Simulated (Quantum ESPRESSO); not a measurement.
**The (111) face of fcc Sr (6-atom slab): surface electronic structure**

Aim: the bands that angle-resolved photoemission would see on the (111) face of fcc Sr (6-atom slab), and the vacuum level.

Method: DFT, PBE, plane waves, ultrasoft GBRV pseudopotentials, scalar-relativistic, in the first sound run; inputs show where later runs differ, in Quantum ESPRESSO 7.5.

This is a report of a sequence of runs, with most program output left out.

## (1) Starting point

Symmetry: Fm-3m, No. 225, cubic system. The conventional cell has a = 6.085 Å, b = 6.085 Å, c = 6.085 Å, α = 90.00°, β = 90.00°, γ = 90.00°. Nearest to Sr lie 12 Sr at 4.30 Å.

As a file:

```cif
data_structure
_symmetry_space_group_name_H-M 'Fm-3m'
_symmetry_Int_Tables_number 225
_cell_length_a 6.0847
_cell_length_b 6.0847
_cell_length_c 6.0847
_cell_angle_alpha 90.000
_cell_angle_beta 90.000
_cell_angle_gamma 90.000
_cell_volume 225.28
loop_
_atom_site_label
_atom_site_type_symbol
_atom_site_symmetry_multiplicity
_atom_site_Wyckoff_symbol
_atom_site_fract_x
_atom_site_fract_y
_atom_site_fract_z
_atom_site_occupancy
Sr1 Sr 4 a 0.00000 0.00000 0.00000 1
```

## (2) The crystal that the slab is cut from: self-consistent run

The crystal itself, as given and without relaxation, is the reference for what the surface changes.

Input file scf.in:

```
&control
  calculation = 'scf'
  prefix = 'pes'
  outdir = './tmp'
  pseudo_dir = './pp'
  tprnfor = .true.
  tstress = .true.
/
&system
  ibrav = 0
  nat = 1
  ntyp = 1
  ecutwfc = 40.0
  ecutrho = 200.0
  occupations = 'smearing'
  nbnd = 17
  smearing = 'fd'
  degauss = 0.00367
/
&electrons
  conv_thr = 6e-09
  mixing_beta = 0.5
  electron_maxstep = 120
/
ATOMIC_SPECIES
Sr 87.6200 sr_pbe_v1.uspp.F.UPF
CELL_PARAMETERS angstrom
 0.000000000 3.042350000 3.042350000
 3.042350000 0.000000000 3.042350000
 3.042350000 3.042350000 0.000000000
ATOMIC_POSITIONS crystal
Sr 0.000000000 0.000000000 0.000000000
K_POINTS automatic
12 12 12 0 0 0
```

Run with:

```sh
$ OMP_NUM_THREADS=1 mpirun -n 4 pw.x -nk 4 -in scf.in > scf.out
```

Run time: 6 s. Hardware: 4 MPI ranks of Intel Xeon Platinum 8488C (Sapphire Rapids), shared host; 23 s of CPU time.

Numbers from this step:

```yaml
free_energy: -954.3795 eV
fermi_energy: 4.975 eV
pressure: -0.312 GPa
```

The run ends at a pressure of -0.31 GPa.

## (3) The crystal that the slab is cut from: levels for the DOS

The levels for the density of states are solved on the fixed potential, without another SCF cycle.

nscf.in, as its differences from scf.in of step 2:

```diff
@@ -1,3 +1,3 @@
 &control
-  calculation = 'scf'
+  calculation = 'nscf'
   prefix = 'pes'
@@ -5,4 +5,3 @@
   pseudo_dir = './pp'
-  tprnfor = .true.
-  tstress = .true.
+  verbosity = 'high'
 /
@@ -23,2 +22,3 @@
   electron_maxstep = 120
+  diago_full_acc = .true.
 /
@@ -33,2 +33,2 @@
 K_POINTS automatic
-12 12 12 0 0 0
+14 14 14 0 0 0
```

Run with:

```sh
$ OMP_NUM_THREADS=1 mpirun -n 4 pw.x -nk 4 -in nscf.in > nscf.out
```

Elapsed: 7 s, on 4 MPI ranks.

Numbers from this step:

```
Fermi energy : 4.984 eV
```

## (4) Projected DOS and spectra

projwfc.x splits the states by atom and shell, which the spectra need, since each shell has its own cross section.

Input file projwfc.in:

```
&projwfc
  prefix = 'pes'
  outdir = './tmp'
  filpdos = 'pes'
  ngauss = 0
  degauss = 0.00735
  DeltaE = 0.05
  Emin = -25.02
  Emax = 16.98
/
```

Run with:

```sh
$ OMP_NUM_THREADS=1 mpirun -n 4 projwfc.x -nk 4 -in projwfc.in > projwfc.out
```

Wall time 1.4 s (4 MPI ranks); 4.9 s of CPU time.

Numbers from this step:

```yaml
zero_of_energy: Fermi level
share_of_occupied_states_in_no_projected_shell: 4.00e-4 of the occupied states in the window
dos_at_the_fermi_level: 1.398 states/eV/cell
```

Maxima picked by a test of local sharpness, so broad peaks and shoulders can be missing; peaks within 0.45 eV of a curve's cut are left out. Valence peaks, by row:

```csv
photon energy (eV),binding energy (eV),height (% of the maximum within 13 eV),main shell,its share (%)
21.2,0.4043,100,Sr 4d,97.7
150,18.6,3465,Sr 4p,99.45
150,0.4043,100,Sr 4d,90.18
1487,18.6,14073,Sr 4p,99.83
1487,0.7043,100,Sr 4d,70.15
5950,18.6,19070,Sr 4p,99.87
5950,2.654,72.62,Sr 5s,86.11
5950,2.254,81.26,Sr 5s,81.71
5950,1.704,88.97,Sr 5s,75.1
5950,1.204,100,Sr 5s,68.64
5950,0.8043,96.04,Sr 5s,61.78
9252,18.6,14786,Sr 4p,99.86
9252,2.654,79.8,Sr 5s,90.56
9252,2.254,87.63,Sr 5s,87.56
9252,1.754,92.98,Sr 5s,83.56
9252,1.204,100,Sr 5s,79.32
9252,0.8543,91.45,Sr 5s,75.66
```

Recipe: projected DOS times atomic cross section and asymmetry factor (linear light, 0° from the polarisation), occupied states only, Fermi edge at 300 K, a Lorentzian width of 0.2 eV growing by 0 eV per eV of binding energy, and a resolution of 0.2 eV. Curves are cut 10 eV under the photon energy, above any shell that the free atom's threshold puts out of reach, or at the lower edge of the window: 11.2 eV at 21.2 eV, 20.5 eV at 150 eV, 20.5 eV at 1486.7 eV, 20.5 eV at 5950 eV and 20.5 eV at 9251.7 eV. Matrix elements of the solid and inelastic losses aren't modelled, nor non-dipole terms, which matter above 3 keV.

Share of each shell in the spectrum's area (%), by photon energy:

```
shell  21.2 eV  150 eV  1486.7 eV  5950 eV  9251.7 eV
Sr 5s      1.2     1.9        0.9      2.0        3.0
Sr 4p      0.0    90.4       97.1     97.1       96.3
Sr 5p      4.4     0.6        0.5      0.5        0.5
Sr 4d     94.3     7.1        1.6      0.3        0.2
```

At the Fermi level the DOS is 1.40 states/eV a cell, and on the broadened curves Sr 4d holds 57 % of the total there.

## (5) Relaxing the atoms

System of this step: Sr. The cell holds 6 atoms: 6 Sr. Its edges and angles: a = 4.303 Å, b = 4.303 Å, c = 33.565 Å, α = 90.0°, β = 90.0°, γ = 60.0°. It derives from Sr. How the cell was made: stoichiometric; both faces alike. Regions: L1, 1 atom (1 Sr); L2, 1 atom (1 Sr); L3, 1 atom (1 Sr); rest, 3 atoms (3 Sr). Vacuum lies along c.

Levels and vacuum steps follow bond lengths, so the atoms are relaxed first. 2 atoms are held to stand for the bulk.

Input file relax.in:

```
&control
  calculation = 'relax'
  prefix = 'pes'
  outdir = './tmp'
  pseudo_dir = './pp'
  tprnfor = .true.
  nstep = 45
  forc_conv_thr = 0.00117
/
&system
  ibrav = 0
  nat = 6
  ntyp = 1
  ecutwfc = 40.0
  ecutrho = 200.0
  occupations = 'smearing'
  nbnd = 38
  smearing = 'fd'
  degauss = 0.00367
/
&electrons
  conv_thr = 3.6e-08
  mixing_beta = 0.3
  electron_maxstep = 120
  mixing_mode = 'local-TF'
/
&ions
/
ATOMIC_SPECIES
Sr 87.6200 sr_pbe_v1.uspp.F.UPF
CELL_PARAMETERS angstrom
 4.302532632 0.000000000 0.000000000
 2.151266316 3.726102560 0.000000000
 0.000000000 0.000000000 33.565015915
ATOMIC_POSITIONS crystal
Sr 0.000000000 0.000000000 0.761656600
Sr 0.333333333 0.333333333 0.656993960
Sr 0.666666667 0.666666667 0.552331320 0 0 0
Sr 1.000000000 0.000000000 0.447668680 0 0 0
Sr 0.333333333 0.333333333 0.343006040
Sr 0.666666667 0.666666667 0.238343400
K_POINTS automatic
12 12 1 0 0 0
```

Run with:

```sh
$ OMP_NUM_THREADS=1 mpirun -n 4 pw.x -nk 4 -in relax.in > relax.out
```

The job ended after 15 min (4 MPI ranks).

Relaxation path:

```csv
step,energy less that of the first step (eV),largest force (eV/Å)
1,0.0000,0.0910
2,-0.0004,0.0875
3,-0.0009,0.0860
4,-0.0016,0.0830
5,-0.0025,0.0785
6,-0.0038,0.0719
7,-0.0054,0.0614
8,-0.0072,0.0459
9,-0.0083,0.0384
10,-0.0084,0.0421
11,-0.0086,0.0449
12,-0.0089,0.0477
13,-0.0093,0.0506
14,-0.0101,0.0523
15,-0.0113,0.0523
16,-0.0128,0.0474
17,-0.0141,0.0336
```

The atoms that moved most (Å):

```
atom     dx     dy      dz  length
 Sr6  0.000  0.000   0.202   0.202
 Sr1  0.000  0.000  -0.202   0.202
 Sr5  0.000  0.000   0.047   0.047
 Sr2  0.000  0.000  -0.047   0.047
```

Numbers from this step:

```yaml
free_energy: -5725.6045 eV
fermi_energy: 2.251 eV
```

The relaxation ends 2.4 meV an atom lower, with a reported largest force of 0.034 eV/Å.

## (6) Self-consistent run

The self-consistent run comes first.

Input file scf.in:

```
&control
  calculation = 'scf'
  prefix = 'pes'
  outdir = './tmp'
  pseudo_dir = './pp'
  tprnfor = .true.
/
&system
  ibrav = 0
  nat = 6
  ntyp = 1
  ecutwfc = 40.0
  ecutrho = 200.0
  occupations = 'smearing'
  nbnd = 48
  smearing = 'fd'
  degauss = 0.00367
/
&electrons
  conv_thr = 3.6e-08
  mixing_beta = 0.3
  electron_maxstep = 120
  mixing_mode = 'local-TF'
/
ATOMIC_SPECIES
Sr 87.6200 sr_pbe_v1.uspp.F.UPF
CELL_PARAMETERS angstrom
 4.302532440 0.000000000 0.000000000
 2.151266220 3.726100660 0.000000000
 0.000000000 0.000000000 33.565015060
ATOMIC_POSITIONS crystal
Sr 0.000000000 0.000000000 0.755636140
Sr 0.333333330 0.333333330 0.655598140
Sr 0.666666670 0.666666670 0.552331320
Sr 1.000000000 0.000000000 0.447668680
Sr 0.333333330 0.333333330 0.344401860
Sr 0.666666670 0.666666670 0.244363860
K_POINTS automatic
12 12 1 0 0 0
```

Run with:

```sh
$ OMP_NUM_THREADS=1 mpirun -n 4 pw.x -nk 4 -in scf.in > scf.out
```

Run time: 84 s. Hardware: 4 MPI ranks.

## (7) Planar potential and vacuum level

pp.x writes the bare plus Hartree potential and average.x takes its planar mean, whose flat part in the vacuum is the vacuum level.

Input file pp.in:

```
&inputpp
  prefix = 'pes'
  outdir = './tmp'
  filplot = 'v.dat'
  plot_num = 11
/
```

Input file average.in:

```
1
v.dat
1.0
400
3
3.779
```

Run with:

```sh
$ OMP_NUM_THREADS=1 pp.x -in pp.in > pp.out
$ OMP_NUM_THREADS=1 average.x < average.in > average.out
```

Elapsed: 4 s, on 1 MPI rank.

Numbers from this step:

```
work function, upper face : 2.585 eV
work function, lower face : 2.585 eV
```

From the Fermi level. The planar mean, electrostatic potential by z:

| z (Å) | planar mean, electrostatic potential (eV) |
| --- | --- |
| 0 | 2.58 |
| 1 | 2.58 |
| 2 | 2.58 |
| 3 | 2.58 |
| 4 | 2.57 |
| 5 | 2.50 |
| 6 | 2.05 |
| 7 | -0.185 |
| 8 | -13.4 |
| 9 | -2.45 |
| 10 | 1.32 |
| 11 | -6.15 |
| 12 | -8.70 |
| 13 | 1.22 |
| 14 | -0.507 |
| 15 | -14.7 |
| 16 | -0.860 |
| 17 | 1.46 |
| 18 | -6.67 |
| 19 | -8.30 |
| 20 | 1.26 |
| 21 | -0.633 |
| 22 | -14.7 |
| 23 | -0.669 |
| 24 | 0.959 |
| 25 | -10.4 |
| 26 | -5.17 |
| 27 | 1.20 |
| 28 | 2.34 |
| 29 | 2.55 |
| 30 | 2.58 |
| 31 | 2.58 |
| 32 | 2.58 |
| 33 | 2.58 |

## (8) Bands by layer

The bands are solved at chosen points on the fixed potential, and their plane-wave coefficients give each state's share by layer.

bands.in, as its differences from scf.in of step 6:

```diff
@@ -1,3 +1,3 @@
 &control
-  calculation = 'scf'
+  calculation = 'bands'
   prefix = 'pes'
@@ -5,3 +5,3 @@
   pseudo_dir = './pp'
-  tprnfor = .true.
+  verbosity = 'high'
 /
@@ -23,2 +23,3 @@
   mixing_mode = 'local-TF'
+  diago_full_acc = .true.
 /
@@ -37,3 +38,12 @@
 Sr 0.666666670 0.666666670 0.244363860
-K_POINTS automatic
-12 12 1 0 0 0
+K_POINTS crystal
+48
+ -0.33333333 0.33333333 0.00000000 1
+ -0.36666667 0.31666667 0.00000000 1
+ -0.40000000 0.30000000 0.00000000 1
+ -0.43333333 0.28333333 0.00000000 1
+ -0.46666667 0.26666667 0.00000000 1
+ 0.50000000 0.25000000 0.00000000 1
+ ! [... 40 more points ...]
+ -0.36666667 0.26666667 0.00000000 1
+ -0.35000000 0.30000000 0.00000000 1
```

Run with:

```sh
$ OMP_NUM_THREADS=1 mpirun -n 4 pw.x -nk 4 -in bands.in > bands.out
```

Elapsed: 2.3 min, on 4 MPI ranks.

A(k,E), total over k along the path and E. Zero: Fermi level.

Values in eV⁻¹, 12 rows by 16 columns, each cell a mean:
```
 2.3  2.9  4.9  5.6  7.3 11.6 12.7 12.4  9.3  6.5  6.3  6.2  6.0  5.0  2.8  2.3
 4.9  5.2  4.6  5.9  6.2  3.5  2.6  2.8  5.1  6.4  4.4  3.7  4.0  4.5  5.1  4.9
 9.5  9.5  8.1  5.1  3.5  3.3  3.2  3.2  3.3  4.1  6.5  7.3  7.0  7.3  8.5  9.3
 6.4  3.9  2.4  1.9  1.1  0.6  0.6  0.6  0.8  1.5  2.3  3.5  4.6  5.3  6.6  6.6
 0.4  2.2  2.7  1.9  1.8  1.7  1.4  1.5  1.9  1.8  2.2  3.3  3.0  2.2  0.8  0.4
 0.1  0.2  1.5  2.6  2.0  1.7  1.9  1.9  1.7  2.3  2.6  0.8  0.2  0.2  0.1  0.1
 0.1  0.1  0.1  0.8  2.3  2.6  2.3  2.4  2.7  1.6  0.3  0.1  0.1  0.1  0.1  0.1
 0.0  0.0  0.1  0.1  0.2  0.7  1.2  1.0  0.3  0.1  0.1  0.0  0.0  0.0  0.0  0.0
 0.0  0.0  0.0  0.0  0.1  0.1  0.1  0.1  0.1  0.0  0.0  0.0  0.0  0.0  0.0  0.0
 0.0  0.0  0.0  0.0  0.0  0.0  0.0  0.0  0.0  0.0  0.0  0.0  0.0  0.0  0.0  0.0
 0.0  0.0  0.0  0.0  0.0  0.0  0.0  0.0  0.0  0.0  0.0  0.0  0.0  0.0  0.0  0.0
 0.0  0.0  0.0  0.0  0.0  0.0  0.0  0.0  0.0  0.0  0.0  0.0  0.0  0.0  0.0  0.0
```
Columns: k along the path (Å⁻¹) from 0 to 2.30; rows upwards: E (eV) from -7.7 to 2.55.

A(k,E), top over k along the path and E. Zero: Fermi level.

Values in eV⁻¹, 12 rows by 16 columns, each cell a mean:
```
0.60 0.74 1.34 1.26 1.28 1.99 2.17 2.13 1.60 1.21 1.34 1.42 1.41 1.17 0.66 0.60
1.38 1.04 0.68 1.04 1.18 0.67 0.49 0.54 0.98 1.18 0.76 0.57 0.59 0.73 1.12 1.40
1.64 1.85 1.52 1.00 0.81 0.82 0.83 0.83 0.81 0.86 1.23 1.47 1.54 1.57 1.64 1.58
0.89 0.62 0.47 0.35 0.19 0.14 0.14 0.14 0.14 0.25 0.45 0.62 0.80 0.90 1.00 0.93
0.06 0.30 0.50 0.40 0.31 0.25 0.17 0.20 0.30 0.35 0.44 0.55 0.40 0.28 0.10 0.05
0.02 0.03 0.19 0.47 0.44 0.37 0.40 0.39 0.38 0.48 0.39 0.09 0.03 0.03 0.02 0.02
0.01 0.01 0.02 0.09 0.34 0.49 0.47 0.48 0.44 0.21 0.04 0.02 0.01 0.01 0.01 0.01
0.01 0.01 0.01 0.01 0.03 0.08 0.14 0.11 0.04 0.02 0.01 0.01 0.01 0.01 0.01 0.01
0.00 0.01 0.01 0.01 0.01 0.01 0.01 0.01 0.01 0.01 0.01 0.01 0.01 0.01 0.00 0.00
0.00 0.00 0.00 0.00 0.01 0.01 0.01 0.01 0.01 0.00 0.00 0.00 0.00 0.00 0.00 0.00
0.00 0.00 0.00 0.00 0.00 0.00 0.00 0.00 0.00 0.00 0.00 0.00 0.00 0.00 0.00 0.00
0.00 0.00 0.00 0.00 0.00 0.00 0.00 0.00 0.00 0.00 0.00 0.00 0.00 0.00 0.00 0.00
```
Columns: k along the path (Å⁻¹) from 0 to 2.30; rows upwards: E (eV) from -7.7 to 2.55.

A(k,E), middle over k along the path and E. Zero: Fermi level.

Values in eV⁻¹, 12 rows by 16 columns, each cell a mean:
```
0.22 0.34 0.43 0.62 0.93 1.60 1.55 1.69 1.26 0.78 0.70 0.66 0.65 0.58 0.33 0.22
0.59 0.81 0.85 0.93 0.91 0.49 0.38 0.41 0.73 0.97 0.75 0.65 0.68 0.71 0.68 0.56
1.52 1.33 1.13 0.69 0.43 0.37 0.36 0.36 0.39 0.52 0.91 1.02 0.96 1.03 1.29 1.53
1.02 0.65 0.39 0.27 0.16 0.09 0.08 0.08 0.11 0.22 0.34 0.53 0.73 0.84 1.05 1.05
0.06 0.36 0.42 0.26 0.29 0.28 0.23 0.25 0.31 0.27 0.30 0.52 0.49 0.37 0.13 0.06
0.02 0.03 0.24 0.42 0.29 0.20 0.23 0.22 0.22 0.36 0.41 0.13 0.03 0.03 0.02 0.02
0.01 0.01 0.02 0.14 0.35 0.41 0.34 0.37 0.42 0.26 0.05 0.02 0.01 0.01 0.01 0.01
0.01 0.01 0.01 0.01 0.03 0.13 0.23 0.19 0.06 0.02 0.01 0.01 0.01 0.01 0.01 0.01
0.00 0.00 0.00 0.01 0.01 0.01 0.01 0.01 0.01 0.01 0.01 0.00 0.00 0.00 0.00 0.00
0.00 0.00 0.00 0.00 0.00 0.01 0.01 0.01 0.00 0.00 0.00 0.00 0.00 0.00 0.00 0.00
0.00 0.00 0.00 0.00 0.00 0.00 0.00 0.00 0.00 0.00 0.00 0.00 0.00 0.00 0.00 0.00
0.00 0.00 0.00 0.00 0.00 0.00 0.00 0.00 0.00 0.00 0.00 0.00 0.00 0.00 0.00 0.00
```
Columns: k along the path (Å⁻¹) from 0 to 2.30; rows upwards: E (eV) from -7.7 to 2.55.

Peaks of A(k,E) at the labelled points: for each region the eleven nearest the zero at most, each over 6 % of that point's highest, and the highest may be left out; weight and spread sum the levels within three half widths or 0.3 eV, so near peaks share levels. Peaks of the spectral function, the first 40 of 74 rows:

```
point  weight on  E (eV)  A (1/eV)  weight near the peak  rms spread of levels (eV)
    K      total   -0.16     16.73                     9                      0.127
    K      total    0.08     14.01                    10                      0.192
    K      total    0.34     9.928                     6                       0.17
    K      total    0.54     7.739                     6                      0.201
    K      total    0.84     10.92                     5                      0.111
    K      total    0.94     10.62                     7                      0.186
    K      total     1.2     8.011                     4                      0.121
    K      total    2.48     7.036                     2                          0
    K        top   -0.16     2.273                 1.221                      0.126
    K        top    0.08     1.973                 1.299                      0.183
    K        top    0.34     1.347                 0.875                      0.187
    K        top    0.96     2.912                 1.904                      0.184
    K        top     1.2     2.791                 1.411                      0.121
    K        top    2.48     1.955                 0.584                          0
    K     middle   -0.18     2.505                 1.682                      0.142
    K     middle     0.1      3.36                 1.592                      0.152
    K     middle    0.82     2.202                 0.994                      0.123
    K     middle    2.48     0.546                 0.126                          0
    Γ      total   -3.36     4.024                     2                      0.108
    Γ      total   -2.96     3.631                     1                          0
    Γ      total   -2.44     3.508                     1                          0
    Γ      total   -1.84     3.474                     1                          0
    Γ      total   -1.34     3.434                     1                          0
    Γ      total     0.1     4.391                     2                      0.085
    Γ      total    0.26     4.621                     3                      0.182
    Γ      total    0.52     4.077                     2                      0.136
    Γ      total    0.96     3.854                     1                          0
    Γ      total    1.42     4.083                     1                          0
    Γ      total     2.3     22.66                    12                      0.105
    Γ        top   -3.36      0.72                 0.266                      0.097
    Γ        top   -2.96     0.868                 0.248                          0
    Γ        top   -2.44     0.799                 0.231                          0
    Γ        top   -1.84     0.638                 0.185                          0
    Γ        top   -1.34     0.366                 0.099                          0
    Γ        top    0.26     1.421                 0.806                      0.169
    Γ        top    0.52     0.982                 0.582                      0.133
    Γ        top    0.96     0.754                 0.192                          0
    Γ        top    1.42     0.746                  0.18                          0
    Γ        top    2.16     4.738                 2.182                      0.114
    Γ     middle   -3.58     0.812                  0.26                      0.051
```

(Continued in part 2 of 2.)

[Logs are printed without paths, hosts, clocks, repeated set-up lines and the standing remarks that a program may print on its own settings, such as how far it seeks lower states.]

[Hosts, paths, dates, database ids (printed as entryN), source tags and the programs' standing remarks are cut or masked in the printed files.]

[Maps of the electrostatic potential energy from the unnamed code leave out the sawtooth potential of an applied field or a dipole correction, so their vacuum need not be flat; work functions include it.]
